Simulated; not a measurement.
# Magnetic starts on SiNi

Aim: find out whether SiNi keeps magnetic moments.

Program: an electronic-structure code. Level of theory: PBE with U = 5.4 eV on Ni d, ortho-atomic projectors; plane waves, U on orthogonalised atomic orbitals unless named otherwise, collinear spin, no spin–orbit coupling. Results are calculated unless marked as measured.

This is a report of a sequence of runs, with most program output left out.

### Step 1. Set-up

It takes space group Pnma (No. 62, orthorhombic). The conventional cell has a = 5.173 Å, b = 3.338 Å, c = 5.605 Å, α = 90.00°, β = 90.00°, γ = 90.00°. Si has 6 Ni at 2.28 to 2.40 Å nearest. Ni has 6 Si at 2.28 to 2.40 Å nearest. Farther neighbours are not listed.

Structure file:

```cif
data_structure
_symmetry_space_group_name_H-M 'P 1'
_symmetry_Int_Tables_number 1
_cell_length_a 5.1731
_cell_length_b 3.3381
_cell_length_c 5.6049
_cell_angle_alpha 90.000
_cell_angle_beta 90.000
_cell_angle_gamma 90.000
_cell_volume 96.79
loop_
_atom_site_label
_atom_site_type_symbol
_atom_site_fract_x
_atom_site_fract_y
_atom_site_fract_z
_atom_site_occupancy
Si1 Si 0.32128 0.75000 0.08250 1
Si2 Si 0.17872 0.25000 0.58250 1
Si3 Si 0.82128 0.75000 0.41750 1
Si4 Si 0.67872 0.25000 0.91750 1
Ni5 Ni 0.00779 0.25000 0.18752 1
Ni6 Ni 0.49221 0.75000 0.68752 1
Ni7 Ni 0.50779 0.25000 0.31248 1
Ni8 Ni 0.99221 0.75000 0.81248 1
```

### Step 2. A first run with parallel moments

One run in the crystal's own cell, under PBE with U = 5.4 eV on Ni d, ortho-atomic projectors, shows which elements keep a moment. Transition or f elements with 0.3 μB or more enter the spin model; moments induced on other atoms do not.

The input, input.yaml:

```yaml
crystal:
  lattice:
    - [5.1731, 0.0, 0.0]
    - [0.0, 3.3381, 0.0]
    - [0.0, 0.0, 5.6049]
  atoms:
    - { symbol: Si, position: [0.32128, 0.75, 0.0825] }
    - { symbol: Si, position: [0.17872, 0.25, 0.5825] }
    - { symbol: Si, position: [0.82128, 0.75, 0.4175] }
    - { symbol: Si, position: [0.67872, 0.25, 0.9175] }
    - { symbol: Ni, position: [0.00779, 0.25, 0.18752], spin: 1.0 }
    - { symbol: Ni, position: [0.49221, 0.75, 0.68752], spin: 1.0 }
    - { symbol: Ni, position: [0.50779, 0.25, 0.31248], spin: 1.0 }
    - { symbol: Ni, position: [0.99221, 0.75, 0.81248], spin: 1.0 }
magnetization:
  spin_polarized: true
kpoints:
  mp_grid: { grid: [6, 9, 6] }
hamiltonian:
  xc: pbe
  hubbard:
    sites: [{ species: Ni, l: d, u_eff: 5.4 }]
    projectors: ortho-atomic
scf:
  occupations: { method: fermi_dirac, width: 0.1 }
output:
  eigenvalues: true
```

On the command line:

```
$ dft run input.yaml --threads 4 --pin off --max-ram 14336MiB --backend cpu --events-out ev --progress --plain --runs-dir out
```

Run time: 28 s. Hardware: 4 threads of Arm Neoverse V1, shared host; peak memory 0.99 GiB.

No atom keeps a moment above 0.05 μB.

The run ends non-magnetic; no element reaches 0.3 μB.

### Step 3. Parallel+++ start

The parallel start is run again with a narrower occupation width, which is kinder to small moments.

input.yaml: that of step 2 with these lines changed.

```diff
@@ -24,3 +24,3 @@
 scf:
-  occupations: { method: fermi_dirac, width: 0.1 }
+  occupations: { method: fermi_dirac, width: 0.08 }
 output:
```

It took 27 s on 4 threads; peak memory 0.98 GiB; 1.7 min of CPU time.

No atom keeps a moment above 0.05 μB.

The run ends non-magnetic.

### Step 4. Compensated +−+− start

Some crystals lose a parallel moment but keep an opposed one, so this pattern is tried.

input.yaml, the sections that differ from step 3:

```yaml
crystal:
  lattice:
    - [5.1731, 0.0, 0.0]
    - [0.0, 3.3381, 0.0]
    - [0.0, 0.0, 5.6049]
  atoms:
    - { symbol: Si, position: [0.32128, 0.75, 0.0825] }
    - { symbol: Si, position: [0.17872, 0.25, 0.5825] }
    - { symbol: Si, position: [0.82128, 0.75, 0.4175] }
    - { symbol: Si, position: [0.67872, 0.25, 0.9175] }
    - { symbol: Ni, position: [0.00779, 0.25, 0.18752], spin: 1.0 }
    - { symbol: Ni, position: [0.49221, 0.75, 0.68752], spin: -1.0 }
    - { symbol: Ni, position: [0.50779, 0.25, 0.31248], spin: 1.0 }
    - { symbol: Ni, position: [0.99221, 0.75, 0.81248], spin: -1.0 }
output:
  eigenvalues: true
  write_density: true
  write_potential: true
  elf: true
  volumetric_format: npy
# magnetization, kpoints, hamiltonian, scf: as in step 3
```

The job ended after 2.6 min (4 threads; peak memory 1.2 GiB; 10 min of CPU time).

No atom keeps a moment above 0.05 μB.

The run ends non-magnetic.

### Step 5. Compensated ++−− start

input.yaml, the sections that differ from step 4:

```yaml
crystal:
  lattice:
    - [5.1731, 0.0, 0.0]
    - [0.0, 3.3381, 0.0]
    - [0.0, 0.0, 5.6049]
  atoms:
    - { symbol: Si, position: [0.32128, 0.75, 0.0825] }
    - { symbol: Si, position: [0.17872, 0.25, 0.5825] }
    - { symbol: Si, position: [0.82128, 0.75, 0.4175] }
    - { symbol: Si, position: [0.67872, 0.25, 0.9175] }
    - { symbol: Ni, position: [0.00779, 0.25, 0.18752], spin: 1.0 }
    - { symbol: Ni, position: [0.49221, 0.75, 0.68752], spin: 1.0 }
    - { symbol: Ni, position: [0.50779, 0.25, 0.31248], spin: -1.0 }
    - { symbol: Ni, position: [0.99221, 0.75, 0.81248], spin: -1.0 }
output:
  eigenvalues: true
# magnetization, kpoints, hamiltonian, scf: as in step 4
```

Run time: 2.3 min. Hardware: 4 threads; peak memory 1.2 GiB; 9.1 min of CPU time.

No atom keeps a moment above 0.05 μB.

The run ends non-magnetic.

### Step 6. Results

```
start “parallel ++++”    : non-magnetic
start “compensated +−+−” : non-magnetic
start “compensated ++−−” : non-magnetic
```

SiNi keeps no moment at this level from any start that finished.

[Logs and program files are shortened in this print: banners, set-up blocks, solver, clock and traceback lines can be left out without a mark of their own.]

[Logs are printed without paths, hosts, clocks, repeated set-up lines and the standing remarks that a program may print on its own settings, such as how far it seeks lower states.]

[Hosts, paths, dates, database ids (printed as entryN), source tags and the programs' standing remarks are cut or masked in the printed files.]

[Where a cell is said to come from a database of computed structures, the database is the Materials Project.]
